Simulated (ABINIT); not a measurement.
## MoS2 (P6_3/mmc): G0W0 with and without spin-orbit coupling

Aim: spinor G0W0 for MoS2 (P6_3/mmc) beside the scalar-relativistic result.

Main program and level: ABINIT 10.8.3; PBE and many-body steps on it, plane waves.

The database entry behind the starting cell differs from later determinations by our own check (about 0.3 % long), so it need not match the best structure at ambient conditions.

## 1. Starting point

The structure is hexagonal, space group P6_3/mmc (No. 194). Conventional cell: a = 3.169 Å, b = 3.169 Å, c = 12.324 Å, α = 90.00°, β = 90.00°, γ = 120.00°. Mo has 6 S at 2.41 Å nearest. Nearest to S lie 3 Mo at 2.41 Å. Farther neighbours and most contacts between anions are not listed.

The cell and positions come from the Crystallography Open Database and are kept as given unless a step says otherwise.

## 2. Empty states on the mesh, 3×3×1 mesh, 134 bands

This step: ABINIT 10.8.3; DFT, PBE, plane waves, norm-conserving pseudopotentials.

The sums over transitions need many empty states on a uniform mesh; this step solves for them.

run.abi

```
acell 3*1.0 Angstrom
rprim 
  3.169000000004 -0.000000000001 0.000000000000
  -1.584500000001 2.744434504597 0.000000000000
  0.000000000000 0.000000000000 12.324000000000
ntypat 2
znucl 42 16
natom 6
typat 1 1 2 2 2 2
xred 
  0.333333333333 0.666666666667 0.250000000000
  0.666666666667 0.333333333333 0.750000000000
  0.333333333333 0.666666666667 0.623000000000
  0.666666666667 0.333333333333 0.123000000000
  0.333333333333 0.666666666667 0.877000000000
  0.666666666667 0.333333333333 0.377000000000
pp_dirpath "pseudos"
pseudos "Mo.upf, S.upf"
ecut 36
ngkpt 3 3 1
nshiftk 1
shiftk 0 0 0
kptopt 1
chksymbreak 0
iscf -2
irdden 1
istwfk *1
nband 134
nbdbuf 12
tolwfr 1e-09
nstep 60
prtvol 0
indata_prefix "in"
outdata_prefix "out"
tmpdata_prefix "tmp"
```

Started as:

```sh
> OMP_NUM_THREADS=1 mpirun -n 3 abinit run.abi > log
```

Numbers of over 12 decimals in the logs are rounded to 6 here.

Output:

```text
.Version 10.8.3 of ABINIT. v10.8.2 released Aug 2026.

 Symmetries : space group P6_3/m m c (#194); Bravais hP (primitive hexag.)
[... echo of the input left out ...]
== DATASET  1 ==================================================================
-   mpi_nproc: 3, omp_nthreads: 1 (-1 if OMP is not activated)

--- !DatasetInfo
iteration_state: {dtset: 1, }
dimensions: {natom: 6, nkpt: 3, mband: 134, nsppol: 1, nspinor: 1, nspden: 1, mpw: 7476, }
cutoff_energies: {ecut:  36.0, pawecutdg:  -1.0, }
[...]
1.84362    1.84362    1.84641    1.84641    1.87418    1.93250    1.93250    1.93593
   1.93593    1.93861    1.95332    1.97548    1.98609    1.98609    1.98696    1.98696
   2.00812    2.00812    2.02719    2.03806    2.08020    2.08378
 prteigrs : prtvol=0 or 1, do not print more k-points.

== END DATASET(S) ==============================================================
================================================================================

 -outvars: echo values of variables after computation  --------
            nband         134
             nkpt           3
          spgroup         194
 [... the other variables as echoed above ...]

 Calculation completed.
```

It took 39 s on 3 MPI ranks of Arm Neoverse V1, shared host; peak memory 0.31 GiB.

Numbers from this step:

| Item | Value |
| --- | --- |
| gap | 1.052 eV |
| k of the valence top | 0, 0, 0 |
| k of the conduction bottom | 0.3333, 0.3333, 0 |
| least direct gap | 1.654 eV |
| k points computed | 3 |
| lowest point of the top converged band, above the valence top | 42.26 eV |

On this mesh the gap is 1.052 eV.

The density comes from a self-consistent run that is not shown.

## 3. Screening, 3×3×1 mesh, 122 bands, screening to 119.7 eV

The RPA dielectric matrix is built and inverted for each q.

This step: RPA screening on PBE, plane waves, norm-conserving pseudopotentials.

run.abi: that of step 2 with these lines changed.

```diff
@@ -24,10 +24,11 @@
 chksymbreak 0
-iscf -2
-irdden 1
 istwfk *1
-nband 134
-nbdbuf 12
-tolwfr 1e-09
-nstep 60
-prtvol 0
+occopt 1
+irdwfk 1
+optdriver 3
+nband 122
+ecuteps 4.4
+inclvkb 0
+awtr 1
+symchi 1
 indata_prefix "in"
```

Started as:

```sh
> OMP_NUM_THREADS=1 mpirun -n 4 abinit run.abi > log
```

Output:

```text
.Version 10.8.3 of ABINIT. v10.8.2 released Aug 2026.

 Symmetries : space group P6_3/m m c (#194); Bravais hP (primitive hexag.)
[... echo of the input left out ...]
== DATASET  1 ==================================================================
-   mpi_nproc: 4, omp_nthreads: 1 (-1 if OMP is not activated)

--- !DatasetInfo
iteration_state: {dtset: 1, }
dimensions: {natom: 6, nkpt: 3, mband: 122, nsppol: 1, nspinor: 1, nspden: 1, mpw: 7476, }
cutoff_energies: {ecut:  36.0, pawecutdg:  -1.0, }
electrons: {nelect:   5.20000000E+01, charge:   0.00000000E+00, occopt:   1.00000000E+00, tsmear:   1.00000000E-02, }

 SCREENING: Calculation of the susceptibility and dielectric matrices

 Based on a program developped by R.W. Godby, V. Olevano, G. Onida, and L. Reining.
 Incorporated in ABINIT by V. Olevano, G.-M. Rignanese, and M. Torrent.
.Using double precision arithmetic ; gwpc =  8

[... cell and pseudopotentials left out ...]
--------------------------------------------------------------------------------

 ==== K-mesh for the wavefunctions ====
 Number of points in the irreducible wedge :     3
[... list of points left out ...]
 Together with 24 symmetry operations and time-reversal symmetry
 yields     9 points in the full Brillouin Zone.

 ==== Q-mesh for the screening function ====
 Number of points in the irreducible wedge :     3
[... list of points left out ...]
 Together with 24 symmetry operations and time-reversal symmetry
 yields     9 points in the full Brillouin Zone.

 setmesh: FFT mesh size selected  =    20x   20x   90
          total number of points  =        36000

 vcoul_init : cutoff-mode = AUXILIARY_FUNCTION
 q-points for optical limit:   1
     1)      0.000010    0.000020    0.000030

- screening: taking advantage of time-reversal symmetry
- Maximum band index for partially occupied states nbvw = 26
- Remaining bands to be divided among processors   nbcw = 96
- Number of bands treated by each node ~24

 Number of electrons calculated from density =   52.0000; Expected =   52.0000
 average of density, n =  0.071892
 r_s =    1.4919
 omega_plasma =   25.8640 [eV]

 calculating chi0 at frequencies [eV] :
  1    0.000000E+00    0.000000E+00
  2    0.000000E+00    2.586399E+01

--------------------------------------------------------------------------------
  q-point number  1        q = ( 0.000000, 0.000000, 0.000000) [r.l.u.]
--------------------------------------------------------------------------------
[... chi0 elements left out ...]
 For q-point:  0.000010 0.000020 0.000030
  dielectric constant =  19.1156
  dielectric constant without local fields =  21.7063

  Average fulfillment of the sum rule on Im[epsilon] for q-point    1 :     72.29  [%]
[... wings left out ...]
  q-point number  2        q = ( 0.333333, 0.000000, 0.000000) [r.l.u.]
--------------------------------------------------------------------------------
[... chi0 elements left out ...]
  Average fulfillment of the sum rule on Im[epsilon] for q-point    2 :     68.24  [%]

 [... 1 further q-points ...]
```

The job ended after 12 s (4 MPI ranks; peak memory 0.72 GiB).

This step gave:

```yaml
eps_infinity_with_local_fields_on_this_mesh_along_the_program_s_q_direction: 19.12
the_same_without_local_fields: 21.71
plasma_frequency: 25.86 eV
plane_waves_in_the_screening_matrix: 315
```

Local fields lower ε∞ by 12 %. On a Γ-centred mesh this coarse the value itself is usually too large, while a short band sum pulls it down.

## 4. Scalar-relativistic

The self-energy is evaluated for the states that the input lists, and the levels follow from it, in one-shot runs by the linearised quasiparticle equation.

This step: G0W0 on PBE, plane waves, norm-conserving pseudopotentials.

run.abi: that of step 3 with these lines changed.

```diff
@@ -27,8 +27,17 @@
 irdwfk 1
-optdriver 3
+optdriver 4
 nband 122
+gwcalctyp 0
+ecutsigx 36
+symsigma 1
+nkptgw 2
+kptgw 
+  0.0000000000 0.0000000000 0.0000000000
+  0.3333333333 0.3333333333 0.0000000000
+bdgw 
+  25 28
+  25 28
 ecuteps 4.4
-inclvkb 0
-awtr 1
-symchi 1
+irdscr 1
+ppmodel 1
 indata_prefix "in"
```

Output:

```text
.Version 10.8.3 of ABINIT. v10.8.2 released Aug 2026.

 Symmetries : space group P6_3/m m c (#194); Bravais hP (primitive hexag.)
[... echo of the input left out ...]
== DATASET  1 ==================================================================
-   mpi_nproc: 4, omp_nthreads: 1 (-1 if OMP is not activated)

--- !DatasetInfo
iteration_state: {dtset: 1, }
dimensions: {natom: 6, nkpt: 3, mband: 122, nsppol: 1, nspinor: 1, nspden: 1, mpw: 7476, }
cutoff_energies: {ecut:  36.0, pawecutdg:  -1.0, }
electrons: {nelect:   5.20000000E+01, charge:   0.00000000E+00, occopt:   1.00000000E+00, tsmear:   1.00000000E-02, }

 SIGMA: Calculation of the GW corrections

 Based on a program developped by R.W. Godby, V. Olevano, G. Onida, and L. Reining.
 Incorporated in ABINIT by V. Olevano, G.-M. Rignanese, and M. Torrent.
.Using double precision arithmetic ; gwpc =  8

[... cell and pseudopotentials left out ...]
--------------------------------------------------------------------------------

 ==== K-mesh for the wavefunctions ====
 Number of points in the irreducible wedge :     3
[... list of points left out ...]
 Together with 24 symmetry operations and time-reversal symmetry
 yields     9 points in the full Brillouin Zone.

 ==== Q-mesh for screening function ====
 Number of points in the irreducible wedge :     3
[... list of points left out ...]
 Together with 24 symmetry operations and time-reversal symmetry
 yields     9 points in the full Brillouin Zone.

 vcoul_init : cutoff-mode = AUXILIARY_FUNCTION
 q-points for optical limit:   1
     1)      0.000010    0.000020    0.000030
 setmesh: FFT mesh size selected  =    32x   32x  128
          total number of points  =       131072

 Number of electrons calculated from density =   52.0000; Expected =   52.0000
 average of density, n =  0.071892
 r_s =    1.4919
 omega_plasma =   25.8640 [eV]

 === KS Band Gaps ===
  >>>> For spin  1
   Minimum direct gap =   1.6539 [eV], located at k-point      :   0.3333  0.3333  0.0000
   Fundamental gap    =   1.0518 [eV], Top of valence bands at :   0.0000  0.0000  0.0000
                                       Bottom of conduction at :   0.3333  0.3333  0.0000
 SIGMA fundamental parameters:
 PLASMON POLE MODEL  1
 number of plane-waves for SigmaX                 7437
 number of plane-waves for SigmaC and W            315
 number of plane-waves for wavefunctions          7437
 number of bands                                   122
 number of independent spin polarizations            1
 number of spinorial components                      1
 number of k-points in IBZ                           3
 number of q-points in IBZ                           3
 number of symmetry operations                      24
 number of k-points in BZ                            9
 number of q-points in BZ                            9
 number of frequencies for dSigma/dE                 9
 frequency step for dSigma/dE [eV]                0.25
 number of omega for Sigma on real axis              0
 max omega for Sigma on real axis  [eV]           0.00
 zcut for avoiding poles [eV]                     0.10

 EPSILON^-1 parameters (SCR file):
 dimension of the eps^-1 matrix on file            315
 dimension of the eps^-1 matrix used               315
 number of plane-waves for wavefunctions          7437
 number of bands                                   122
 number of q-points in IBZ                           3
 number of frequencies                               2
 number of real frequencies                          1
 number of imag frequencies                          1

 matrix elements of self-energy operator (all in [eV])

 Perturbative Calculation

--- !SelfEnergy_ee
iteration_state: {dtset: 1, }
kpoint     : [   0.000,    0.000,    0.000, ]
spin       : 1
KS_gap     :    2.100
QP_gap     :    2.544
Delta_QP_KS:    0.445
data: !SigmaeeData |
     Band     E0 <VxcDFT>   SigX SigC(E0)      Z dSigC/dE  Sig(E)    E-E0       E
       25   7.290 -15.395 -16.765   1.681   0.780  -0.282 -15.152   0.243   7.533
       26   8.434 -16.370 -17.413   1.477   0.777  -0.287 -16.033   0.336   8.771
       27  10.534 -15.683 -10.950  -3.732   0.781  -0.281 -14.902   0.781  11.315
       28  10.534 -15.683 -10.950  -3.732   0.781  -0.281 -14.902   0.781  11.315

--- !SelfEnergy_ee
iteration_state: {dtset: 1, }
kpoint     : [   0.333,    0.333,    0.000, ]
spin       : 1
KS_gap     :    1.654
QP_gap     :    2.300
Delta_QP_KS:    0.646
data: !SigmaeeData |
     Band     E0 <VxcDFT>   SigX SigC(E0)      Z dSigC/dE  Sig(E)    E-E0       E
       25   7.670 -16.196 -17.477   1.692   0.779  -0.284 -15.876   0.320   7.991
       26   7.832 -16.549 -17.783   1.691   0.778  -0.286 -16.194   0.355   8.187
       27   9.486 -17.601 -12.714  -3.596   0.775  -0.290 -16.600   1.001  10.487
       28   9.486 -17.601 -12.714  -3.596   0.775  -0.290 -16.600   1.001  10.487

== END DATASET(S) ==============================================================
================================================================================

 -outvars: echo values of variables after computation  --------
           etotal      0.0000000000E+00
            nband         122
             nkpt           3
          spgroup         194
 [... the other variables as echoed above ...]

 Calculation completed.
```

Run time: 9.4 s. Hardware: 4 MPI ranks; peak memory 0.71 GiB.

Numbers from this step:

* G0W0 gap on the points computed: 1.716 eV
* starting gap on the mesh: 1.052 eV
* k of the valence top: 0, 0, 0
* k of the conduction bottom: 0.3333, 0.3333, 0
* Z at the valence top: 0.777
* Z at the conduction bottom: 0.775
* least direct G0W0 gap on the computed points: 2.300 eV

The gap on the mesh goes from 1.05 eV to 1.72 eV, a correction of +0.66 eV.

## 5. Empty states on the mesh, 3×3×1 mesh, 268 bands

This step: DFT, PBE with spin-orbit coupling, plane waves, norm-conserving pseudopotentials.

run.abi: that of step 4 with these lines changed.

```diff
@@ -19,2 +19,3 @@
 ecut 36
+nspinor 2
 ngkpt 3 3 1
@@ -24,20 +25,10 @@
 chksymbreak 0
+iscf -2
+irdden 1
 istwfk *1
-occopt 1
-irdwfk 1
-optdriver 4
-nband 122
-gwcalctyp 0
-ecutsigx 36
-symsigma 1
-nkptgw 2
-kptgw 
-  0.0000000000 0.0000000000 0.0000000000
-  0.3333333333 0.3333333333 0.0000000000
-bdgw 
-  25 28
-  25 28
-ecuteps 4.4
-irdscr 1
-ppmodel 1
+nband 268
+nbdbuf 24
+tolwfr 1e-09
+nstep 60
+prtvol 0
 indata_prefix "in"
```

Started as:

```sh
> OMP_NUM_THREADS=1 mpirun -n 3 abinit run.abi > log
```

Output:

```text
.Version 10.8.3 of ABINIT. v10.8.2 released Aug 2026.

 Symmetries : space group P6_3/m m c (#194); Bravais hP (primitive hexag.)
[... echo of the input left out ...]
== DATASET  1 ==================================================================
-   mpi_nproc: 3, omp_nthreads: 1 (-1 if OMP is not activated)

--- !DatasetInfo
iteration_state: {dtset: 1, }
dimensions: {natom: 6, nkpt: 3, mband: 268, nsppol: 1, nspinor: 2, nspden: 1, mpw: 7476, }
cutoff_energies: {ecut:  36.0, pawecutdg:  -1.0, }
[...]
1.98296    1.98296    1.98635    1.98635    1.98765    1.98765    1.98946    1.98946
   2.00736    2.00736    2.00898    2.00898    2.02718    2.02718    2.03805    2.03806
   2.07766    2.07864    2.08329    2.08425
 prteigrs : prtvol=0 or 1, do not print more k-points.

== END DATASET(S) ==============================================================
================================================================================

 -outvars: echo values of variables after computation  --------
            nband         268
             nkpt           3
          spgroup         194
 [... the other variables as echoed above ...]

 Calculation completed.
```

It took 4.6 min on 3 MPI ranks; peak memory 0.49 GiB; 14 min of CPU time.

Numbers from this step:

```yaml
gap: 1.045 eV
k_of_the_valence_top: 0, 0, 0
k_of_the_conduction_bottom: 0.3333, 0.3333, 0
least_direct_gap: 1.622 eV
k_points_computed: 3
lowest_point_of_the_top_converged_band_above_the_valence_top: 42.26 eV
```

On this mesh the gap is 1.045 eV.

The density comes from a self-consistent run that is not shown, made with spin-orbit coupling and fully relativistic files.

## 6. Screening, 3×3×1 mesh, 244 bands, screening to 119.7 eV

This step: RPA screening on PBE with spin-orbit coupling, plane waves, norm-conserving pseudopotentials.

run.abi: that of step 5 with these lines changed.

```diff
@@ -25,10 +25,11 @@
 chksymbreak 0
-iscf -2
-irdden 1
 istwfk *1
-nband 268
-nbdbuf 24
-tolwfr 1e-09
-nstep 60
-prtvol 0
+occopt 1
+irdwfk 1
+optdriver 3
+nband 244
+ecuteps 4.4
+inclvkb 0
+awtr 1
+symchi 1
 indata_prefix "in"
```

Started as:

```sh
> OMP_NUM_THREADS=1 mpirun -n 4 abinit run.abi > log
```

Output:

```text
.Version 10.8.3 of ABINIT. v10.8.2 released Aug 2026.

 Symmetries : space group P6_3/m m c (#194); Bravais hP (primitive hexag.)
[... echo of the input left out ...]
== DATASET  1 ==================================================================
-   mpi_nproc: 4, omp_nthreads: 1 (-1 if OMP is not activated)

--- !DatasetInfo
iteration_state: {dtset: 1, }
dimensions: {natom: 6, nkpt: 3, mband: 244, nsppol: 1, nspinor: 2, nspden: 1, mpw: 7476, }
cutoff_energies: {ecut:  36.0, pawecutdg:  -1.0, }
electrons: {nelect:   5.20000000E+01, charge:   0.00000000E+00, occopt:   1.00000000E+00, tsmear:   1.00000000E-02, }

 SCREENING: Calculation of the susceptibility and dielectric matrices

 Based on a program developped by R.W. Godby, V. Olevano, G. Onida, and L. Reining.
 Incorporated in ABINIT by V. Olevano, G.-M. Rignanese, and M. Torrent.
.Using double precision arithmetic ; gwpc =  8

[... cell and pseudopotentials left out ...]
--------------------------------------------------------------------------------

 ==== K-mesh for the wavefunctions ====
 Number of points in the irreducible wedge :     3
[... list of points left out ...]
 Together with 24 symmetry operations and time-reversal symmetry
 yields     9 points in the full Brillouin Zone.

 ==== Q-mesh for the screening function ====
 Number of points in the irreducible wedge :     3
[... list of points left out ...]
 Together with 24 symmetry operations and time-reversal symmetry
 yields     9 points in the full Brillouin Zone.

 setmesh: FFT mesh size selected  =    20x   20x   90
          total number of points  =        36000

 vcoul_init : cutoff-mode = AUXILIARY_FUNCTION
 q-points for optical limit:   1
     1)      0.000010    0.000020    0.000030

- screening: taking advantage of time-reversal symmetry
- Maximum band index for partially occupied states nbvw = 52
- Remaining bands to be divided among processors   nbcw = 192
- Number of bands treated by each node ~48

 Number of electrons calculated from density =   52.0000; Expected =   52.0000
 average of density, n =  0.071892
 r_s =    1.4919
 omega_plasma =   25.8640 [eV]

 calculating chi0 at frequencies [eV] :
  1    0.000000E+00    0.000000E+00
  2    0.000000E+00    2.586399E+01

--------------------------------------------------------------------------------
  q-point number  1        q = ( 0.000000, 0.000000, 0.000000) [r.l.u.]
--------------------------------------------------------------------------------
[... chi0 elements left out ...]
 For q-point:  0.000010 0.000020 0.000030
  dielectric constant =  19.2520
  dielectric constant without local fields =  21.8557

  Average fulfillment of the sum rule on Im[epsilon] for q-point    1 :     72.30  [%]
[... wings left out ...]
  q-point number  2        q = ( 0.333333, 0.000000, 0.000000) [r.l.u.]
--------------------------------------------------------------------------------
[... chi0 elements left out ...]
  Average fulfillment of the sum rule on Im[epsilon] for q-point    2 :     68.25  [%]

 [... 1 further q-points ...]
```

It took 71 s on 4 MPI ranks; peak memory 1.9 GiB.

Numbers from this step:

| Property | Result |
| --- | --- |
| ε∞ with local fields, on this mesh, along the program's q direction | 19.25 |
| the same without local fields | 21.86 |
| plasma frequency | 25.86 eV |
| plane waves in the screening matrix | 315 |

(Part 1 of 2 ends here.)

[Paths, hosts, dates, memory and timing lines, banners, echoed tables and standing remarks are left out of the program output.]

[Logs are printed without paths, hosts, clocks, repeated set-up lines and the standing remarks that a program may print on its own settings, such as how far it seeks lower states.]

[Runs of the session that timed out or met a known fault of the program may be left out.]

[Hosts, paths, dates, database ids (printed as entryN), source tags and the programs' standing remarks are cut or masked in the printed files.]

[G0W0 gaps are taken among the corrected bands and points alone; a level outside them can change the order at an edge.]

[Where the unnamed code stands beside ABINIT at settings called matched, ABINIT's density can come from a denser mesh and the files from another edition; pairs whose starting gaps differed by over 0.03 eV were left out, so agreement reads better than it is.]
